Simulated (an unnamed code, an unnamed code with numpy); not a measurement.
# GaAs: band edges, effective masses and transport, part 3 of 3

Wanted: the gap, valleys, effective masses and constant-relaxation-time transport of GaAs.

unnamed code; DFT r2SCAN, scalar-relativistic, plane waves, PAW; PAW set soft_1.

So far, gap on the ground-state mesh (eV): step 2 (a first look on a coarse mesh) 1.02; step 3 (relaxing cell and atoms, k-mesh 8×8×8, smearing width 0.02 eV) 0.970; step 8 (k-mesh 8×8×8, smearing width 0.01 eV, other band count) 0.970.

**9. Transport from the interpolated bands**

The bands are interpolated by star functions and summed on a fine mesh. With rigid bands and one relaxation time τ, the Seebeck coefficient is free of τ and the conductivities scale with it.

This step: DFT r2SCAN, scalar-relativistic, plane waves, PAW; PAW set soft_1 (unnamed code with numpy post-processing).

This step gave:

```yaml
hole_density_of_states_mass_at_300_k: 1.09 m_e, all valleys
electron_density_of_states_mass_at_300_k: 0.0606 m_e, all valleys; rough where light
gap_used: 0.9699 eV
```

Rigid bands, constant relaxation time; rows that the mesh does not resolve are left out; x, y and z agree. Transport, by row, the first 40 of 43 rows:

```csv
T (K),"doping (cm^-3, + holes)",mu - E_VBM (eV),S x (uV/K),sigma/tau x (1/(Ω m s)),kappa_e/tau x (W/(m K s)),S² sigma/tau x (W/(m K² s)),"R_H, B along z (cm³/C)",Lorenz number (1e-8 V²/K²),conductivity mass (m_e),minority/majority carriers,mean S with tau ~ 1/DOS (uV/K)
300,-1.00e21,1.759,-31.5,1.30e20,9.55e14,1.29e11,-0.00515,2.46,0.217,8.00e-32,15.1
300,-3.00e20,1.55,-44.8,4.84e19,3.41e14,9.71e10,-0.0179,2.35,0.175,8.70e-28,-21.4
300,-1.00e20,1.435,-74.7,1.90e19,1.39e14,1.06e11,-0.0579,2.43,0.148,2.30e-25,22.4
300,-3.00e19,1.345,-69,7.49e18,6.97e13,3.57e10,-0.207,3.1,0.113,2.40e-23,50.2
300,1.00e17,0.1461,734,7.20e15,4.39e10,3.88e9,77.2,2.03,0.391,5.40e-14,659.5
300,1.00e18,0.0863,535.9,7.21e16,4.39e11,2.07e10,7.71,2.03,0.391,5.40e-16,461.6
300,3.00e18,0.0573,441.8,2.17e17,1.32e12,4.24e10,2.56,2.03,0.39,5.80e-17,368.2
300,1.00e19,0.0242,340.1,7.30e17,4.40e12,8.45e10,0.756,2.01,0.386,4.90e-18,268.7
300,3.00e19,-0.0095,250.6,2.24e18,1.32e13,1.41e11,0.242,1.96,0.378,4.40e-19,186.9
300,1.00e20,-0.0567,157.6,7.80e18,4.42e13,1.94e11,0.0665,1.89,0.361,2.10e-20,120.5
300,3.00e20,-0.1266,79.5,2.38e19,1.48e14,1.51e11,0.02,2.07,0.355,4.70e-22,60.6
300,1.00e21,-0.2835,35.6,7.04e19,5.09e14,8.92e10,0.00547,2.41,0.401,3.30e-25,17.3
600,-1.00e21,1.742,-60.8,1.26e20,1.88e15,4.66e11,-0.00521,2.49,0.224,2.10e-16,9.5
600,-3.00e20,1.537,-88.7,4.70e19,6.63e14,3.70e11,-0.0181,2.35,0.18,3.80e-14,-12.6
600,-1.00e20,1.409,-126.8,1.84e19,2.90e14,2.95e11,-0.059,2.63,0.153,1.30e-12,51.4
600,-3.00e19,1.295,-130,7.03e18,1.50e14,1.19e11,-0.215,3.56,0.12,4.10e-11,21.2
600,-1.00e19,1.176,-118.2,3.05e18,5.92e13,4.26e10,-0.647,3.23,0.0924,1.20e-9,-42.9
600,-1.00e18,0.9752,-240.9,3.82e17,5.21e12,2.22e10,-6.38,2.27,0.0738,5.90e-7,-190.9
600,-1.00e17,0.8441,-430.4,3.93e16,5.08e11,7.28e9,-63.7,2.16,0.0718,7.50e-5,-381.1
600,1.00e17,0.3528,815.6,7.62e15,8.61e10,5.07e9,64.8,1.88,0.37,7.70e-5,717.8
600,1.00e18,0.2336,618,7.62e16,7.84e11,2.91e10,6.5,1.72,0.37,7.70e-7,566.7
600,3.00e18,0.1764,523.5,2.29e17,2.35e12,6.27e10,2.16,1.71,0.37,8.40e-8,472.8
600,1.00e19,0.113,420,7.63e17,7.86e12,1.35e11,0.647,1.72,0.369,7.40e-9,370.4
600,3.00e19,0.0527,326.2,2.30e18,2.38e13,2.44e11,0.213,1.73,0.368,7.70e-10,279.1
600,1.00e20,-0.0212,225.2,7.69e18,8.16e13,3.90e11,0.0621,1.77,0.366,5.50e-11,184.9
600,3.00e20,-0.1104,138.8,2.28e19,2.64e14,4.40e11,0.0197,1.93,0.37,3.30e-12,105
600,1.00e21,-0.2751,71.1,6.98e19,9.46e14,3.53e11,0.00544,2.26,0.404,4.10e-14,40.2
900,-1.00e21,1.717,-91,1.22e20,2.70e15,1.01e12,-0.00527,2.47,0.232,4.30e-11,2.6
900,-3.00e20,1.51,-129.9,4.49e19,9.87e14,7.58e11,-0.0185,2.44,0.188,2.10e-9,9.8
900,-1.00e20,1.367,-172.6,1.74e19,4.41e14,5.19e11,-0.0605,2.81,0.162,3.90e-8,28.8
900,-3.00e19,1.232,-195.7,6.41e18,2.11e14,2.46e11,-0.222,3.66,0.132,7.50e-7,-22.5
900,-1.00e19,1.112,-214.9,2.60e18,9.06e13,1.20e11,-0.685,3.88,0.109,1.10e-5,-84.7
900,-3.00e18,0.9917,-271.8,8.87e17,2.92e13,6.55e10,-2.28,3.65,0.0953,1.70e-4,-166.3
900,-1.00e18,0.8954,-349.2,3.11e17,1.01e13,3.79e10,-6.8,3.59,0.0907,0.0017,-250.1
900,-1.00e17,0.7225,-478.9,3.81e16,3.66e12,8.74e9,-54.6,10.7,-,0.14,-430.8
900,1.00e17,0.569,274.6,1.38e16,7.27e12,1.04e9,-37.7,58.3,-,0.14,-560.6
900,1.00e18,0.4017,652.9,7.56e16,2.46e12,3.22e10,5.74,3.62,0.374,0.0019,189.1
900,3.00e18,0.3164,569.3,2.25e17,3.93e12,7.28e10,2.01,1.94,0.376,2.10e-4,458.1
900,1.00e19,0.222,467,7.48e17,1.18e13,1.63e11,0.606,1.75,0.377,1.80e-5,414
900,3.00e19,0.1341,373,2.24e18,3.52e13,3.12e11,0.201,1.74,0.377,2.00e-6,325.9
```

Mean of the diagonal. Table of Seebeck coefficient by p-type doping:

```csv
p-type doping (cm^-3),300 K (μV/K),600 K (μV/K),900 K (μV/K)
1.0e17,734,816,275
1.0e18,536,618,653
3.0e18,442,524,569
1.0e19,340,420,467
3.0e19,251,326,373
1.0e20,158,225,271
3.0e20,79.5,139,183
1.0e21,35.6,71.1,103
```

Density of states against energy, zero at the valence-band maximum; read off at these points:

```csv
energy (eV),density of states (states/eV/cell)
-1.48,1.35
-1.40,1.31
-1.20,1.22
-1.00,0.768
-0.80,0.605
-0.60,0.456
-0.40,0.317
-0.20,0.209
0.00,0.014
0.20,0
0.40,0
0.60,0
0.80,0
1.00,0.001
1.20,0.00200
1.40,0.0470
1.60,0.124
1.80,0.291
2.00,0.574
2.20,0.802
2.40,1.13
```

The hot, lightly doped rows show conduction by both carriers. Its onset is set by the gap, which a semilocal level does not get right.

Settings: bands on 18×18×18 points, 1247 star functions (5 a point), sums on 108×108×108; no shift of the gap.

The thermal density-of-states mass of electrons, 0.061 mₑ, differs from 0.051 mₑ from the curvature and the valley count: the sum on the mesh is rough for so light a band.

**10. Results**

| Quantity | Value |
| --- | --- |
| gap | 0.970 eV, direct |
| valence-band maximum | Γ |
| conduction-band minimum | Γ |
| electron masses (mₑ) | 0.0512, 0.0512, 0.0512 |
| hole masses along [100], from the top branch down (mₑ) | 0.341, 0.341, 0.0507 |
| hole masses along [111], from the top branch down (mₑ) | 0.794, 0.794, 0.0434 |
| Seebeck coefficient at 300 K, p-type 1e19 cm⁻³ (x, y, z) | 340, 340, 340 µV/K |

GaAs has a direct gap of 0.97 eV at this level, from Γ to Γ, with conductivity masses of 0.051 mₑ (from the curvature) for electrons and 0.39 mₑ (thermal average) for holes. The conduction valley is nearly isotropic. It turns non-parabolic quickly (1.1 per eV), so the mass rises with filling. The valence top is 3-fold degenerate, so holes have several branches whose masses depend on direction. Spin–orbit coupling, left out here, would split a branch off, which lowers the hole density of states and the p-type Seebeck coefficient. At 1e20 cm⁻³ and 300 K the power factor over τ is larger for holes, by a factor of 1.8; equal relaxation times are assumed, which favours heavy bands. At low doping and high temperature, carriers excited across this gap cut the Seebeck coefficient and raise the Lorenz number. In a two-band k·p picture mₑ/m* = 1 + E_P/E_g, which gives a Kane energy of 18 eV: the mass scales with the gap, so a level that opens the gap makes the electrons heavier. Between 1e17 and 1e18 cm⁻³ the Seebeck coefficient of holes falls by 198 µV/K, the (k/e) ln 10 = 198 µV/K a decade of a non-degenerate gas. Semilocal functionals usually give gaps that are too small, and light masses that are too light along with them. Spin–orbit coupling is left out, which can shift and split bands of the heavier elements. The PAW files were made for PBE, whichever functional acts on the valence electrons.

Computed beside measured:

| quantity | measured | r2SCAN |
| --- | --- | --- |
| lattice constant a (Å) | 5.653 | 5.665 (+0.2 %) |
| band gap (direct gap) (eV) | 1.418 | 0.97 (-0.45 eV) |

Measured values from pmc:9457441 (2022) and arxiv:0805.2212 (2008).

Verdict: The lattice constant a is off by +0.2 %: good agreement. The band gap is off by -0.45 eV: a clear miss. Local and semilocal functionals usually give gaps below the measured ones. An optical gap can lie under the band gap by the exciton's binding. Zero-point and thermal motion shift the measured gap. The grades are ours: good and fair within 0.7 and 1.5 % for the lattice constant a. Zero-point motion and thermal expansion are not in the computed lattice constants.

Wall times in the study that this comes from, which may hold more runs than are used here (unnamed code, r2SCAN, GaAs, 2 atoms, cutoff 500 eV), all on 8 threads of Intel Xeon at 2.70GHz, shared host:

| run | k-mesh | dense mesh | runs | wall time |
| --- | --- | --- | --- | --- |
| SCF | 6×6×6 | – | 1 | 1.3 s |
| cell relaxation | 8×8×8 | – | 2 | 3.1 to 6.7 s each |
| SCF, dense-mesh levels and bands, from a saved state | 8×8×8 | 18×18×18 | 1 | 4.3 s |
| SCF and states at listed k-points, from a saved state | 8×8×8 | – | 3 | 2 to 3.7 s each |

Each time is that of one step. Some steps read the files of earlier runs, which need not all be listed here.

[Launcher and loader lines and one remark on files are left out of these logs.]

[Logs are printed without paths, hosts, clocks, repeated set-up lines and the standing remarks that a program may print on its own settings, such as how far it seeks lower states.]

[Hosts, paths, dates, database ids (printed as entryN), source tags and the programs' standing remarks are cut or masked in the printed files.]
